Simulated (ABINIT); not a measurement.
## CdTe (F-43m): a self-consistent loop beyond G0W0, cycle by cycle

Aim: iterate the self-energy on CdTe (F-43m) and follow the gap from cycle to cycle.

Calculated with ABINIT 10.8.3; PBE and many-body steps on it, plane waves.

**The experiments to reproduce.**

- Gap 1.48 ± 0.02 eV: direct optical gap from Tauc analysis, 1.5 h deposition; UV-vis diffuse reflectance; film (electrodeposited 1.5 h on FTO, Te-rich) (“Electrodeposition of CdTe Thin Films for Solar Energy Water Splitting”, 2020, pmc:7177234).

- Gap 1.592 eV: near-band-edge L1 bound-exciton energy extrapolated to 0 K (Varshni), slightly below the true gap; temperature-dependent photoluminescence; 0 K; bulk crystal (vertical Bridgman single crystal) (“Photoluminescence characteristics of Cd1-xMnxTe single crystals grown by the vertical Bridgman method”, 2012, pmc:3275455).

- Gap 1.32 ± 0.02 eV: direct optical gap from Tauc analysis, 2.5 h deposition; UV-vis diffuse reflectance; film (electrodeposited 2.5 h on FTO, nearly stoichiometric) (“Electrodeposition of CdTe Thin Films for Solar Energy Water Splitting”, 2020, pmc:7177234).

## 1. The starting structure

Symmetry: F-43m, No. 216, cubic system. Conventional cell: a = 6.480 Å, b = 6.480 Å, c = 6.480 Å, α = 90.00°, β = 90.00°, γ = 90.00°. Cd has 4 Te at 2.81 Å nearest. Nearest to Te lie 4 Cd at 2.81 Å. Farther neighbours and most contacts between anions are not listed.

Coordinates:

```cif
data_structure
_symmetry_space_group_name_H-M 'F-43m'
_symmetry_Int_Tables_number 216
_cell_length_a 6.4800
_cell_length_b 6.4800
_cell_length_c 6.4800
_cell_angle_alpha 90.000
_cell_angle_beta 90.000
_cell_angle_gamma 90.000
_cell_volume 272.10
loop_
_atom_site_label
_atom_site_type_symbol
_atom_site_symmetry_multiplicity
_atom_site_Wyckoff_symbol
_atom_site_fract_x
_atom_site_fract_y
_atom_site_fract_z
_atom_site_occupancy
Cd1 Cd 4 a 0.00000 0.00000 0.00000 1
Te1 Te 4 d 0.25000 0.25000 0.75000 1
```

The cell and positions come from the Crystallography Open Database and are kept as given unless a step says otherwise. Spin-orbit coupling is left out unless a step names it.

## 2. Empty states on the mesh, 4×4×4 mesh, 220 bands

This step: ABINIT 10.8.3; DFT, PBE, plane waves, norm-conserving pseudopotentials.

The sums over transitions need many empty states on a uniform mesh; this step solves for them.

run.abi

```
acell 3*1.0 Angstrom
rprim 
  0.000000000000 3.240000000000 3.240000000000
  3.240000000000 0.000000000000 3.240000000000
  3.240000000000 3.240000000000 0.000000000000
ntypat 2
znucl 48 52
natom 2
typat 1 2
xred 
  0.000000000000 0.000000000000 0.000000000000
  0.250000000000 0.250000000000 0.250000000000
pp_dirpath "pseudos"
pseudos "Cd.upf, Te.upf"
ecut 47
ngkpt 4 4 4
nshiftk 1
shiftk 0 0 0
kptopt 1
chksymbreak 0
iscf -2
irdden 1
istwfk *1
nband 220
nbdbuf 20
tolwfr 1e-09
nstep 60
prtvol 0
indata_prefix "in"
outdata_prefix "out"
tmpdata_prefix "tmp"
```

Run with:

```
OMP_NUM_THREADS=1 mpirun -n 4 abinit run.abi > log
```

Numbers of over 12 decimals in the logs are rounded to 6 here.

The program printed:

```text
.Version 10.8.3 of ABINIT. v10.8.2 released Aug 2026.

 Symmetries : space group F-4 3 m (#216); Bravais cF (face-center cubic)
[... echo of the input left out ...]
== DATASET  1 ==================================================================
-   mpi_nproc: 4, omp_nthreads: 1 (-1 if OMP is not activated)

--- !DatasetInfo
iteration_state: {dtset: 1, }
dimensions: {natom: 2, nkpt: 8, mband: 220, nsppol: 1, nspinor: 1, nspden: 1, mpw: 7120, }
cutoff_energies: {ecut:  47.0, pawecutdg:  -1.0, }
[...]
3.99153    3.99153    4.04366    4.17284    4.17284    4.17284    4.23490    4.23490
   4.23490    4.24771    4.24771    4.24772    4.28593    4.28598    4.33116    4.33128
   4.33231    4.36686    4.36805    4.38242
 prteigrs : prtvol=0 or 1, do not print more k-points.

== END DATASET(S) ==============================================================
================================================================================

 -outvars: echo values of variables after computation  --------
            nband         220
             nkpt           8
          spgroup         216
 [... the other variables as echoed above ...]

 Calculation completed.
```

It took 2.7 min on 4 MPI ranks of Arm Neoverse V1, shared host; peak memory 0.56 GiB; 11 min of CPU time.

Numbers from this step:

```
gap                                                           : 0.7704 eV
k of the valence top                                          : 0, 0, 0
k of the conduction bottom                                    : 0, 0, 0
least direct gap                                              : 0.7704 eV
k points computed                                             : 8
lowest point of the top converged band, above the valence top : 100.1589 eV
```

On this mesh the gap is 0.770 eV.

The density comes from a self-consistent run that is not shown.

## 3. Screening, 4×4×4 mesh, 200 bands, screening to 163.3 eV

The RPA dielectric matrix is built and inverted for each q.

This step: RPA screening on PBE, plane waves, norm-conserving pseudopotentials.

run.abi, as its differences from that of step 2:

```diff
@@ -20,10 +20,11 @@
 chksymbreak 0
-iscf -2
-irdden 1
 istwfk *1
-nband 220
-nbdbuf 20
-tolwfr 1e-09
-nstep 60
-prtvol 0
+occopt 1
+irdwfk 1
+optdriver 3
+nband 200
+ecuteps 6
+inclvkb 2
+awtr 1
+symchi 1
 indata_prefix "in"
```

The program printed:

```text
.Version 10.8.3 of ABINIT. v10.8.2 released Aug 2026.

 Symmetries : space group F-4 3 m (#216); Bravais cF (face-center cubic)
[... echo of the input left out ...]
== DATASET  1 ==================================================================
-   mpi_nproc: 4, omp_nthreads: 1 (-1 if OMP is not activated)

--- !DatasetInfo
iteration_state: {dtset: 1, }
dimensions: {natom: 2, nkpt: 8, mband: 200, nsppol: 1, nspinor: 1, nspden: 1, mpw: 7120, }
cutoff_energies: {ecut:  47.0, pawecutdg:  -1.0, }
electrons: {nelect:   4.40000000E+01, charge:   0.00000000E+00, occopt:   1.00000000E+00, tsmear:   1.00000000E-02, }

 SCREENING: Calculation of the susceptibility and dielectric matrices

 Based on a program developped by R.W. Godby, V. Olevano, G. Onida, and L. Reining.
 Incorporated in ABINIT by V. Olevano, G.-M. Rignanese, and M. Torrent.
.Using double precision arithmetic ; gwpc =  8

[... cell and pseudopotentials left out ...]
--------------------------------------------------------------------------------

 ==== K-mesh for the wavefunctions ====
 Number of points in the irreducible wedge :     8
[... list of points left out ...]
 Together with 24 symmetry operations and time-reversal symmetry
 yields    64 points in the full Brillouin Zone.

 ==== Q-mesh for the screening function ====
 Number of points in the irreducible wedge :     8
[... list of points left out ...]
 Together with 24 symmetry operations and time-reversal symmetry
 yields    64 points in the full Brillouin Zone.

 setmesh: FFT mesh size selected  =    40x   40x   40
          total number of points  =        64000

 vcoul_init : cutoff-mode = AUXILIARY_FUNCTION
 q-points for optical limit:   1
     1)      0.000010    0.000020    0.000030

- screening: taking advantage of time-reversal symmetry
- Maximum band index for partially occupied states nbvw = 22
- Remaining bands to be divided among processors   nbcw = 178
- Number of bands treated by each node ~44

 Number of electrons calculated from density =   44.0000; Expected =   44.0000
 average of density, n =  0.095850
 r_s =    1.3555
 omega_plasma =   29.8642 [eV]

 calculating chi0 at frequencies [eV] :
  1    0.000000E+00    0.000000E+00
  2    0.000000E+00    2.986422E+01

--------------------------------------------------------------------------------
  q-point number  1        q = ( 0.000000, 0.000000, 0.000000) [r.l.u.]
--------------------------------------------------------------------------------
[... chi0 elements left out ...]
 For q-point:  0.000010 0.000020 0.000030
  dielectric constant =  25.8203
  dielectric constant without local fields =  27.0561

  Average fulfillment of the sum rule on Im[epsilon] for q-point    1 :     70.41  [%]
[... wings left out ...]
  q-point number  2        q = ( 0.250000, 0.000000, 0.000000) [r.l.u.]
--------------------------------------------------------------------------------
[... chi0 elements left out ...]
  Average fulfillment of the sum rule on Im[epsilon] for q-point    2 :     79.19  [%]

 [... 6 further q-points ...]
```

Wall time 4.6 min (4 MPI ranks); peak memory 2.8 GiB; 18 min of CPU time.

This step gave:

```
ε∞ with local fields, on this mesh, along the program's q direction : 25.82
the same without local fields                                       : 27.06
plasma frequency                                                    : 29.86 eV
plane waves in the screening matrix                                 : 331
```

Local fields lower ε∞ by 5 %.

## 4. G0W0

The self-energy is evaluated for the states that the input lists, and the levels follow from it, in one-shot runs by the linearised quasiparticle equation.

This step: G0W0 on PBE, plane waves, norm-conserving pseudopotentials.

run.abi, as its differences from that of step 3:

```diff
@@ -23,8 +23,15 @@
 irdwfk 1
-optdriver 3
+optdriver 4
 nband 200
+gwcalctyp 0
+ecutsigx 47
+symsigma 1
+nkptgw 1
+kptgw 
+  0.0000000000 0.0000000000 0.0000000000
+bdgw 
+  20 26
 ecuteps 6
-inclvkb 2
-awtr 1
-symchi 1
+irdscr 1
+ppmodel 1
 indata_prefix "in"
```

The program printed:

```text
.Version 10.8.3 of ABINIT. v10.8.2 released Aug 2026.

 Symmetries : space group F-4 3 m (#216); Bravais cF (face-center cubic)
[... echo of the input left out ...]
== DATASET  1 ==================================================================
-   mpi_nproc: 4, omp_nthreads: 1 (-1 if OMP is not activated)

--- !DatasetInfo
iteration_state: {dtset: 1, }
dimensions: {natom: 2, nkpt: 8, mband: 200, nsppol: 1, nspinor: 1, nspden: 1, mpw: 7120, }
cutoff_energies: {ecut:  47.0, pawecutdg:  -1.0, }
electrons: {nelect:   4.40000000E+01, charge:   0.00000000E+00, occopt:   1.00000000E+00, tsmear:   1.00000000E-02, }

 SIGMA: Calculation of the GW corrections

 Based on a program developped by R.W. Godby, V. Olevano, G. Onida, and L. Reining.
 Incorporated in ABINIT by V. Olevano, G.-M. Rignanese, and M. Torrent.
.Using double precision arithmetic ; gwpc =  8

[... cell and pseudopotentials left out ...]
--------------------------------------------------------------------------------

 ==== K-mesh for the wavefunctions ====
 Number of points in the irreducible wedge :     8
[... list of points left out ...]
 Together with 24 symmetry operations and time-reversal symmetry
 yields    64 points in the full Brillouin Zone.

 ==== Q-mesh for screening function ====
 Number of points in the irreducible wedge :     8
[... list of points left out ...]
 Together with 24 symmetry operations and time-reversal symmetry
 yields    64 points in the full Brillouin Zone.

 vcoul_init : cutoff-mode = AUXILIARY_FUNCTION
 q-points for optical limit:   1
     1)      0.000010    0.000020    0.000030
 setmesh: FFT mesh size selected  =    54x   54x   54
          total number of points  =       157464

 Number of electrons calculated from density =   44.0000; Expected =   44.0000
 average of density, n =  0.095850
 r_s =    1.3555
 omega_plasma =   29.8642 [eV]

 === KS Band Gaps ===
  >>>> For spin  1
   Minimum direct gap =   0.7703 [eV], located at k-point      :   0.0000  0.0000  0.0000
   Fundamental gap    =   0.7703 [eV], Top of valence bands at :   0.0000  0.0000  0.0000
                                       Bottom of conduction at :   0.0000  0.0000  0.0000
 SIGMA fundamental parameters:
 PLASMON POLE MODEL  1
 number of plane-waves for SigmaX                 7119
 number of plane-waves for SigmaC and W            331
 number of plane-waves for wavefunctions          7119
 number of bands                                   200
 number of independent spin polarizations            1
 number of spinorial components                      1
 number of k-points in IBZ                           8
 number of q-points in IBZ                           8
 number of symmetry operations                      24
 number of k-points in BZ                           64
 number of q-points in BZ                           64
 number of frequencies for dSigma/dE                 9
 frequency step for dSigma/dE [eV]                0.25
 number of omega for Sigma on real axis              0
 max omega for Sigma on real axis  [eV]           0.00
 zcut for avoiding poles [eV]                     0.10

 EPSILON^-1 parameters (SCR file):
 dimension of the eps^-1 matrix on file            331
 dimension of the eps^-1 matrix used               331
 number of plane-waves for wavefunctions          7119
 number of bands                                   200
 number of q-points in IBZ                           8
 number of frequencies                               2
 number of real frequencies                          1
 number of imag frequencies                          1

 matrix elements of self-energy operator (all in [eV])

 Perturbative Calculation

--- !SelfEnergy_ee
iteration_state: {dtset: 1, }
kpoint     : [   0.000,    0.000,    0.000, ]
spin       : 1
KS_gap     :    0.770
QP_gap     :    1.541
Delta_QP_KS:    0.771
data: !SigmaeeData |
     Band     E0 <VxcDFT>   SigX SigC(E0)      Z dSigC/dE  Sig(E)    E-E0       E
       20   5.394 -14.421 -16.441   1.237   0.799  -0.252 -15.046  -0.625   4.768
       21   5.394 -14.421 -16.441   1.237   0.799  -0.252 -15.046  -0.625   4.768
       22   5.394 -14.421 -16.441   1.237   0.799  -0.252 -15.046  -0.625   4.768
       23   6.164 -11.984  -8.100  -3.704   0.811  -0.233 -11.838   0.146   6.310
       24  10.016 -10.133  -5.910  -4.140   0.805  -0.242 -10.067   0.067  10.082
       25  10.016 -10.133  -5.910  -4.140   0.805  -0.242 -10.067   0.067  10.082
       26  10.016 -10.133  -5.910  -4.140   0.805  -0.242 -10.067   0.067  10.082

== END DATASET(S) ==============================================================
================================================================================

 -outvars: echo values of variables after computation  --------
           etotal      0.0000000000E+00
            nband         200
             nkpt           8
          spgroup         216
 [... the other variables as echoed above ...]

 Calculation completed.
```

It took 22 s on 4 MPI ranks; peak memory 2.4 GiB; 87 s of CPU time.

Numbers from this step:

| Item | Value |
| --- | --- |
| G0W0 gap on the points computed | 1.542 eV |
| starting gap on the mesh | 0.7704 eV |
| k of the valence top | 0, 0, 0 |
| k of the conduction bottom | 0, 0, 0 |
| Z at the valence top | 0.799 |
| Z at the conduction bottom | 0.811 |
| least direct G0W0 gap on the computed points | 1.542 eV |

The gap on the mesh goes from 0.77 eV to 1.54 eV, a correction of +0.77 eV.

## 5. evGW0, cycle 1

This step: evGW0 on PBE, plane waves, norm-conserving pseudopotentials.

run.abi, as its differences from that of step 4:

```diff
@@ -25,10 +25,24 @@
 nband 200
-gwcalctyp 0
+gwcalctyp 10
 ecutsigx 47
 symsigma 1
-nkptgw 1
+nkptgw 8
 kptgw 
   0.0000000000 0.0000000000 0.0000000000
+  0.2500000000 0.0000000000 0.0000000000
+  0.5000000000 0.0000000000 0.0000000000
+  0.2500000000 0.2500000000 0.0000000000
+  0.5000000000 0.2500000000 0.0000000000
+  -0.2500000000 0.2500000000 0.0000000000
+  0.5000000000 0.5000000000 0.0000000000
+  -0.2500000000 0.5000000000 0.2500000000
 bdgw 
-  20 26
+  15 27
+  15 27
+  15 27
+  15 27
+  15 27
+  15 27
+  15 27
+  15 27
 ecuteps 6
```

The program printed:

```text
.Version 10.8.3 of ABINIT. v10.8.2 released Aug 2026.

 Symmetries : space group F-4 3 m (#216); Bravais cF (face-center cubic)
[... echo of the input left out ...]
== DATASET  1 ==================================================================
-   mpi_nproc: 4, omp_nthreads: 1 (-1 if OMP is not activated)

--- !DatasetInfo
iteration_state: {dtset: 1, }
dimensions: {natom: 2, nkpt: 8, mband: 200, nsppol: 1, nspinor: 1, nspden: 1, mpw: 7120, }
cutoff_energies: {ecut:  47.0, pawecutdg:  -1.0, }
electrons: {nelect:   4.40000000E+01, charge:   0.00000000E+00, occopt:   1.00000000E+00, tsmear:   1.00000000E-02, }

 SIGMA: Calculation of the GW corrections

 Based on a program developped by R.W. Godby, V. Olevano, G. Onida, and L. Reining.
 Incorporated in ABINIT by V. Olevano, G.-M. Rignanese, and M. Torrent.
.Using double precision arithmetic ; gwpc =  8

[... cell and pseudopotentials left out ...]
--------------------------------------------------------------------------------

 ==== K-mesh for the wavefunctions ====
 Number of points in the irreducible wedge :     8
[... list of points left out ...]
 Together with 24 symmetry operations and time-reversal symmetry
 yields    64 points in the full Brillouin Zone.

 ==== Q-mesh for screening function ====
 Number of points in the irreducible wedge :     8
[... list of points left out ...]
 Together with 24 symmetry operations and time-reversal symmetry
 yields    64 points in the full Brillouin Zone.

 vcoul_init : cutoff-mode = AUXILIARY_FUNCTION
 q-points for optical limit:   1
     1)      0.000010    0.000020    0.000030
 setmesh: FFT mesh size selected  =    54x   54x   54
          total number of points  =       157464

 Number of electrons calculated from density =   44.0000; Expected =   44.0000
[...]
spin       : 1
KS_gap     :    4.477
QP_gap     :    5.104
Delta_QP_KS:    0.627
data: !SigmaeeData |
     Band     E_DFT   <VxcDFT>   E(N-1)  <Hhartree>   SigX  SigC[E(N-1)]    Z     dSigC/dE  Sig[E(N)]  DeltaE  E(N)_pert E(N)_diago
[...]
--- !SelfEnergy_ee
iteration_state: {dtset: 1, }
kpoint     : [  -0.250,    0.500,    0.250, ]
spin       : 1
KS_gap     :    6.450
QP_gap     :    7.592
Delta_QP_KS:    1.142
data: !SigmaeeData |
     Band     E_DFT   <VxcDFT>   E(N-1)  <Hhartree>   SigX  SigC[E(N-1)]    Z     dSigC/dE  Sig[E(N)]  DeltaE  E(N)_pert E(N)_diago
[...]
26    11.714    -9.045    11.714    20.759    -4.891    -4.288     0.805    -0.242    -9.153    -0.108    11.607    11.580
       27    15.054   -11.570    15.054    26.625    -5.943    -5.352     0.781    -0.280   -11.355     0.215    15.270    15.330

 New Fermi energy :        2.012904E-01 Ha ,    5.477390E+00 eV

 === QP Band Gaps ===
  >>>> For spin  1
   Minimum direct gap =   1.7330 [eV], located at k-point      :   0.0000  0.0000  0.0000
   Fundamental gap    =   1.7330 [eV], Top of valence bands at :   0.0000  0.0000  0.0000
                                       Bottom of conduction at :   0.0000  0.0000  0.0000

 writing QP data on file : out_QPS

 Convergence of QP corrections
 >>>>> For spin  1 <<<<<
.  kptgw no:  1; Maximum DeltaE = (   0.000   0.000) for band index:  5
.  kptgw no:  2; Maximum DeltaE = (  -1.157   0.000) for band index:  4
.  kptgw no:  3; Maximum DeltaE = (  -1.163   0.001) for band index:  3
[...]
.  kptgw no:  7; Maximum DeltaE = (  -1.156   0.000) for band index:  4
.  kptgw no:  8; Maximum DeltaE = (  -1.158  -0.000) for band index:  4

== END DATASET(S) ==============================================================
================================================================================

 -outvars: echo values of variables after computation  --------
           etotal      0.0000000000E+00
            nband         200
             nkpt           8
          spgroup         216
 [... the other variables as echoed above ...]

 Calculation completed.
```

Elapsed: 10 min, on 4 MPI ranks; peak memory 2.8 GiB.

This step gave:

* quasiparticle gap on the mesh: 1.733 eV
* gap of the density functional on the mesh: 0.7704 eV
* k of the valence top: 0, 0, 0
* k of the conduction bottom: 0, 0, 0
* Z at the valence top: 0.799
* Z at the conduction bottom: 0.811
* least direct quasiparticle gap on the computed points: 1.733 eV

Against G0W0 in ABINIT (4×4×4 mesh, 200 bands, screening to 163.3 eV, Godby-Needs plasmon pole), the gap moves by +0.191 eV. This first cycle still uses the starting levels; it takes the full correction, at all points of the mesh, and its linearised value is 1.542 eV.

## 6. evGW0, cycle 2

The corrected levels of the last cycle go back in.

run.abi, as its differences from that of step 5:

```diff
@@ -50,2 +50,3 @@
 ppmodel 1
+irdqps 1
 indata_prefix "in"
```

The program printed:

```text
.Version 10.8.3 of ABINIT. v10.8.2 released Aug 2026.

 Symmetries : space group F-4 3 m (#216); Bravais cF (face-center cubic)
[... echo of the input left out ...]
== DATASET  1 ==================================================================
-   mpi_nproc: 4, omp_nthreads: 1 (-1 if OMP is not activated)

--- !DatasetInfo
iteration_state: {dtset: 1, }
dimensions: {natom: 2, nkpt: 8, mband: 200, nsppol: 1, nspinor: 1, nspden: 1, mpw: 7120, }
cutoff_energies: {ecut:  47.0, pawecutdg:  -1.0, }
[...]
.  kptgw no:  3; Maximum DeltaE = (   0.030   0.001) for band index:  6
[...]
.  kptgw no:  7; Maximum DeltaE = (   0.054   0.000) for band index:  6
.  kptgw no:  8; Maximum DeltaE = (   0.007   0.000) for band index: 10

== END DATASET(S) ==============================================================
================================================================================

 -outvars: echo values of variables after computation  --------
           etotal      0.0000000000E+00
            nband         200
             nkpt           8
          spgroup         216
 [... the other variables as echoed above ...]

 Calculation completed.
```

It took 10 min on 4 MPI ranks; peak memory 2.8 GiB.

Numbers from this step:

```yaml
quasiparticle_gap_on_the_mesh: 1.63 eV
gap_of_the_density_functional_on_the_mesh: 0.7704 eV
k_of_the_valence_top: 0, 0, 0
k_of_the_conduction_bottom: 0, 0, 0
least_direct_quasiparticle_gap_on_the_computed_points: 1.63 eV
```

Against the cycle before, the gap moves by −0.103 eV.

[end of part 1 of 3]

[Paths, hosts, dates, memory and timing lines, banners, echoed tables and standing remarks are left out of the program output.]

[Logs are printed without paths, hosts, clocks, repeated set-up lines and the standing remarks that a program may print on its own settings, such as how far it seeks lower states.]

[Runs of the session that timed out or met a known fault of the program may be left out.]

[Hosts, paths, dates, database ids (printed as entryN), source tags and the programs' standing remarks are cut or masked in the printed files.]

[G0W0 gaps are taken among the corrected bands and points alone; a level outside them can change the order at an edge.]

[Where the unnamed code stands beside ABINIT at settings called matched, ABINIT's density can come from a denser mesh and the files from another edition; pairs whose starting gaps differed by over 0.03 eV were left out, so agreement reads better than it is.]
